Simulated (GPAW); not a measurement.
# AlN (P6_3/mmc): G0W0 with GPAW, start to end

Wanted: ground state, empty states, screening and self-energy for AlN (P6_3/mmc).

Main program and level: GPAW 26.7.0; LDA and many-body steps on it, plane waves.

Report form: the programs' logs are mostly left out.

## (1) The starting structure

The structure is hexagonal, space group P6_3/mmc (No. 194). Conventional cell: a = 3.312 Å, b = 3.312 Å, c = 4.188 Å, α = 90.00°, β = 90.00°, γ = 120.00°. Al has 5 N at 1.91 to 2.09 Å nearest. Nearest to N lie 5 Al at 1.91 to 2.09 Å. Farther neighbours and most contacts between anions are not listed.

Coordinates:

```
Al N
1.0
     3.31212    0.00000    0.00000
    -1.65606    2.86838    0.00000
     0.00000    0.00000    4.18756
Al N
2 2
Cartesian
  0.0000 1.9123 3.1407
  1.6561 0.9561 1.0469
  0.0000 1.9123 1.0469
  1.6561 0.9561 3.1407
```

The cell and positions are those that the Materials Project relaxed with its own functionals (PBE, PBE+U or r2SCAN), kept fixed. This is not the form that AlN usually takes at ambient conditions.

## (2) Ground state

This step: GPAW 26.7.0; DFT, LDA, plane waves, PAW.

The ground-state density comes first.

run.py

```python
import json
import numpy as np
from gpaw.mpi import world
from ase import Atoms
from gpaw import GPAW, PW, FermiDirac

atoms = Atoms(['Al', 'Al', 'N', 'N'],
    cell=[[3.3121157418, 0.0000000000, 0.0000000000],
      [-1.6560578709, 2.8683763727, 0.0000000000],
      [0.0000000000, 0.0000000000, 4.1875630000]],
    scaled_positions=[[0.3333333333, 0.6666666667, 0.7500000000],
      [0.6666666667, 0.3333333333, 0.2500000000],
      [0.3333333333, 0.6666666667, 0.2500000000],
      [0.6666666667, 0.3333333333, 0.7500000000]],
    pbc=(True, True, True))
calc = GPAW(mode=PW(600),
    xc='LDA',
    kpts={'size': (9, 9, 6), 'gamma': True},
    occupations=FermiDirac(0.001),
    nbands=-8,
    convergence={'density': 1e-6, 'bands': -3},
    maxiter=100,
    txt='gs.txt')
atoms.calc = calc
res = {'energy': atoms.get_potential_energy()}
kpts = calc.get_ibz_k_points()
res['kpts'] = kpts
res['eigenvalues'] = [calc.get_eigenvalues(kpt=k) for k in range(len(kpts))]
res['n_electrons'] = calc.get_number_of_electrons()
calc.write('gs.gpw')

if world.rank == 0:
    with open('result.json', 'w') as f:
        json.dump(res, f, default=lambda x: x.tolist())
```

Run with:

```sh
mpirun -n 4 gpaw python run.py
```

Elapsed: 8.3 s, on 4 MPI ranks of Arm Neoverse V1, shared host; peak memory 0.64 GiB; 33 s of CPU time.

This step gave:

```
total energy               : -32.11 eV
gap                        : 3.259 eV
k of the valence top       : 0, 0, 0
k of the conduction bottom : 0, 0, 0
least direct gap           : 3.259 eV
```

The gap is direct, at Γ.

## (3) Bands along the symmetry lines

Levels along a band path, at the cheap level, show where the edges lie and whether the meshes to come will hold them.

run.py

```python
import json
import numpy as np
from gpaw.mpi import world
from gpaw import GPAW

path = [[0.000000, 0.000000, 0.000000],
    [0.062500, 0.000000, 0.000000],
    [0.125000, 0.000000, 0.000000],
    [0.187500, 0.000000, 0.000000],
    [0.250000, 0.000000, 0.000000],
    [0.312500, 0.000000, 0.000000],
    [0.375000, 0.000000, 0.000000],
    [0.437500, 0.000000, 0.000000],
    [0.500000, 0.000000, 0.000000],
    [0.479167, 0.041667, 0.000000],
    [0.458333, 0.083333, 0.000000],
    [0.437500, 0.125000, 0.000000],
    [0.416667, 0.166667, 0.000000],
    [0.395833, 0.208333, 0.000000],
    [0.375000, 0.250000, 0.000000],
    [0.354167, 0.291667, 0.000000],
    [0.333333, 0.333333, 0.000000],
    [0.291667, 0.291667, 0.000000],
    [0.250000, 0.250000, 0.000000],
    [0.208333, 0.208333, 0.000000],
    [0.166667, 0.166667, 0.000000],
    [0.125000, 0.125000, 0.000000],
    [0.083333, 0.083333, 0.000000],
    [0.041667, 0.041667, 0.000000],
    [0.000000, 0.000000, 0.000000],
    [0.000000, 0.000000, 0.062500],
    [0.000000, 0.000000, 0.125000],
    [0.000000, 0.000000, 0.187500],
    [0.000000, 0.000000, 0.250000],
    [0.000000, 0.000000, 0.312500],
    [0.000000, 0.000000, 0.375000],
    [0.000000, 0.000000, 0.437500],
    [0.000000, 0.000000, 0.500000],
    [0.062500, 0.000000, 0.500000],
    [0.125000, 0.000000, 0.500000],
    [0.187500, 0.000000, 0.500000],
    [0.250000, 0.000000, 0.500000],
    [0.312500, 0.000000, 0.500000],
    [0.375000, 0.000000, 0.500000],
    [0.437500, 0.000000, 0.500000],
    [0.500000, 0.000000, 0.500000],
    [0.479167, 0.041667, 0.500000],
    [0.458333, 0.083333, 0.500000],
    [0.437500, 0.125000, 0.500000],
    [0.416667, 0.166667, 0.500000],
    [0.395833, 0.208333, 0.500000],
    [0.375000, 0.250000, 0.500000],
    [0.354167, 0.291667, 0.500000],
    [0.333333, 0.333333, 0.500000],
    [0.291667, 0.291667, 0.500000],
    [0.250000, 0.250000, 0.500000],
    [0.208333, 0.208333, 0.500000],
    [0.166667, 0.166667, 0.500000],
    [0.125000, 0.125000, 0.500000],
    [0.083333, 0.083333, 0.500000],
    [0.041667, 0.041667, 0.500000],
    [0.000000, 0.000000, 0.500000],
    [0.500000, 0.000000, 0.500000],
    [0.500000, 0.000000, 0.437500],
    [0.500000, 0.000000, 0.375000],
    [0.500000, 0.000000, 0.312500],
    [0.500000, 0.000000, 0.250000],
    [0.500000, 0.000000, 0.187500],
    [0.500000, 0.000000, 0.125000],
    [0.500000, 0.000000, 0.062500],
    [0.500000, 0.000000, 0.000000],
    [0.333333, 0.333333, 0.500000],
    [0.333333, 0.333333, 0.437500],
    [0.333333, 0.333333, 0.375000],
    [0.333333, 0.333333, 0.312500],
    [0.333333, 0.333333, 0.250000],
    [0.333333, 0.333333, 0.187500],
    [0.333333, 0.333333, 0.125000],
    [0.333333, 0.333333, 0.062500],
    [0.333333, 0.333333, 0.000000]]
calc = GPAW('gs.gpw').fixed_density(kpts=path,
    symmetry='off',
    nbands=18,
    convergence={'bands': 14},
    txt='bands.txt')
res = {}
kpts = calc.get_ibz_k_points()
res['kpts'] = kpts
res['eigenvalues'] = [calc.get_eigenvalues(kpt=k) for k in range(len(kpts))]
res['n_electrons'] = calc.get_number_of_electrons()

if world.rank == 0:
    with open('result.json', 'w') as f:
        json.dump(res, f, default=lambda x: x.tolist())
```

Run with:

```sh
mpirun -n 4 gpaw python run.py
```

Elapsed: 8.3 s, on 4 MPI ranks; peak memory 0.69 GiB; 33 s of CPU time.

This step gave:

| Property | Result |
| --- | --- |
| gap | 3.259 eV |
| k of the valence top | 0, 0, 0 |
| k of the conduction bottom | 0, 0, 0 |
| least direct gap | 3.259 eV |

The gap is 3.259 eV, as in the run before at this level.

Electronic bands along the path, in eV, zero at the top of the highest filled band; v1 is the highest filled band, c1 the lowest empty one:

```tsv
point	v4	v3	v2	v1	c1	c2	c3	c4
Γ	-3.30	-1.63	-1.63	0.00	3.26	4.23	8.03	8.03
halfway	-4.02	-3.25	-1.46	-1.13	4.61	5.95	7.57	8.67
M	-4.52	-4.35	-2.92	-1.47	3.69	6.97	7.08	9.06
halfway	-4.52	-4.30	-3.11	-2.04	4.82	5.79	7.86	8.76
K	-4.56	-3.79	-3.79	-2.57	5.05	6.03	8.62	8.62
halfway	-4.96	-3.02	-1.76	-1.44	5.20	6.48	7.05	7.59
Γ	-3.30	-1.63	-1.63	0.00	3.26	4.23	8.03	8.03
halfway	-3.08	-1.89	-1.89	-1.40	4.36	4.88	7.78	7.78
A	-2.50	-2.50	-2.50	-2.50	5.56	5.56	8.24	8.24
halfway	-2.92	-2.92	-1.90	-1.90	5.25	5.25	8.91	8.91
L	-3.28	-3.28	-1.77	-1.77	4.94	4.94	9.09	9.09
halfway	-4.37	-4.37	-1.14	-1.14	5.70	5.70	8.80	8.80
H	-5.20	-5.20	-0.84	-0.84	6.74	6.74	7.92	7.92
halfway	-3.47	-3.47	-1.56	-1.56	5.48	5.48	8.80	8.80
A	-2.50	-2.50	-2.50	-2.50	5.56	5.56	8.24	8.24
jump to L	-3.28	-3.28	-1.77	-1.77	4.94	4.94	9.09	9.09
halfway	-4.19	-3.46	-2.10	-1.53	4.35	4.91	8.95	9.87
M	-4.52	-4.35	-2.92	-1.47	3.69	6.97	7.08	9.06
jump to H	-5.20	-5.20	-0.84	-0.84	6.74	6.74	7.92	7.92
halfway	-6.14	-3.57	-1.93	-1.93	6.15	6.28	8.45	8.45
K	-4.56	-3.79	-3.79	-2.57	5.05	6.03	8.62	8.62
```

## (4) Empty states on the mesh, 3×3×4 mesh, 265 bands

The sums over transitions need many empty states on a uniform mesh; this step solves for them.

run.py

```python
import json
import numpy as np
from gpaw.mpi import world
from gpaw import GPAW

calc = GPAW('gs.gpw').fixed_density(kpts={'size': (3, 3, 4), 'gamma': True},
    parallel={'domain': 1, 'band': 1},
    txt='nscf.txt')
calc.diagonalize_full_hamiltonian(nbands=265)
calc.write('full.gpw', mode='all')
res = {}
kpts = calc.get_ibz_k_points()
res['kpts'] = kpts
res['eigenvalues'] = [calc.get_eigenvalues(kpt=k) for k in range(len(kpts))]
res['n_electrons'] = calc.get_number_of_electrons()

if world.rank == 0:
    with open('result.json', 'w') as f:
        json.dump(res, f, default=lambda x: x.tolist())
```

Run with:

```sh
mpirun -n 4 gpaw python run.py
```

Elapsed: 13 s, on 4 MPI ranks; peak memory 1.2 GiB; 50 s of CPU time.

This step gave:

- gap: 3.259 eV
- k of the valence top: 0, 0, 0
- k of the conduction bottom: 0, 0, 0
- least direct gap: 3.259 eV
- k points computed: 10
- lowest point of the top converged band, above the valence top: 184.8014 eV

On this mesh the gap is 3.259 eV.

## (5) Screening and self-energy, 3×3×4 mesh, 118 bands, screening to 120 eV

Now the one-shot GW correction: screening in the RPA, then the self-energy of the levels asked for.

This step: G0W0 on LDA, plane waves, PAW.

run.py

```python
import json
import numpy as np
from gpaw.mpi import world
from gpaw.response.g0w0 import G0W0

gw = G0W0('full.gpw',
    filename='gw',
    kpts=[0],
    bands=(6, 10),
    ecut=120,
    nbands=118,
    integrate_gamma='WS',
    ppa=True)
gw.calculate()
res = {mode: {k: v for k, v in r.items() if k != 'sigma_eskwn'}
       for mode, r in gw.all_results.items()}

if world.rank == 0:
    with open('result.json', 'w') as f:
        json.dump(res, f, default=lambda x: x.tolist())
```

Run with:

```sh
mpirun -n 4 gpaw python run.py
```

Run time: 16 s. Hardware: 4 MPI ranks; peak memory 1 GiB.

Numbers from this step:

```
G0W0 gap on the points computed              : 4.576 eV
least direct G0W0 gap on the computed points : 4.576 eV
Z at the valence top                         : 0.7962
Z at the conduction bottom                   : 0.8227
starting gap on the mesh                     : 3.259 eV
k of the valence top                         : 0, 0, 0
k of the conduction bottom                   : 0, 0, 0
```

The gap on the mesh goes from 3.26 eV to 4.58 eV, a correction of +1.32 eV.

Limits: finite bands, cutoff and mesh; coarse k mesh. v1 is the top filled band, c1 the lowest empty one. Levels before and after the correction, in eV, zero at the valence-band top of each column:

```tsv
	conduction bottom	valence top
Kohn-Sham	3.26	0.00
G0W0	4.58	0.00
```

```tsv
	level	energy (eV)
Kohn-Sham	Γ v2	-1.632
Kohn-Sham	Γ v1	0.000
Kohn-Sham	Γ c1	3.259
Kohn-Sham	Γ c2	4.226
G0W0	Γ v2	-1.839
G0W0	Γ v1	0.000
G0W0	Γ c1	4.576
G0W0	Γ c2	5.843
```

## (6) Where the time went

Times are wall times on 4 MPI ranks of Arm Neoverse V1, shared host, good to a factor of about two.

```tsv
step	time	share	memory (GiB)
ground state	8.3 s	19 %	0.64
bands along the symmetry lines	8.3 s	19 %	0.69
empty states on the mesh	13 s	28 %	1.2
screening and self-energy	16 s	35 %	1.0
```

## (7) Summary of results

```
LDA gap              : 3.26 eV, direct
G0W0 gap on the mesh : 4.58 eV
GW settings          : 3×3×4 mesh, 118 bands, screening to 120 eV, Godby-Needs plasmon pole
known limits         : not at the basis limit; coarse k mesh
```

**Reading.** G0W0 moves the gap on the mesh from 3.26 eV to 4.58 eV (+1.32 eV), with Z of 0.80 and 0.82 at the edges. Only 1 of the mesh's irreducible points was corrected, so a valley elsewhere could overtake. Bands and cutoff are finite, so the gap is not at the basis limit. The miss can reach some tenths of an eV and take either sign; the mesh is an error of its own. These stock PAW sets were not made for GW. In the G0W0 run levels were corrected at 1 k point alone, so a gap called «on the mesh» is the least over those, and an edge elsewhere would be missed. The 3×3×4 mesh is coarse for this cell, which bears on the long-range parts of exchange and screening.

[Paths, hosts, dates, memory and timing lines, banners, echoed tables and standing remarks are left out of the program output.]

[Logs are printed without paths, hosts, clocks, repeated set-up lines and the standing remarks that a program may print on its own settings, such as how far it seeks lower states.]

[Runs of the session that timed out or met a known fault of the program may be left out.]

[Hosts, paths, dates, database ids (printed as entryN), source tags and the programs' standing remarks are cut or masked in the printed files.]
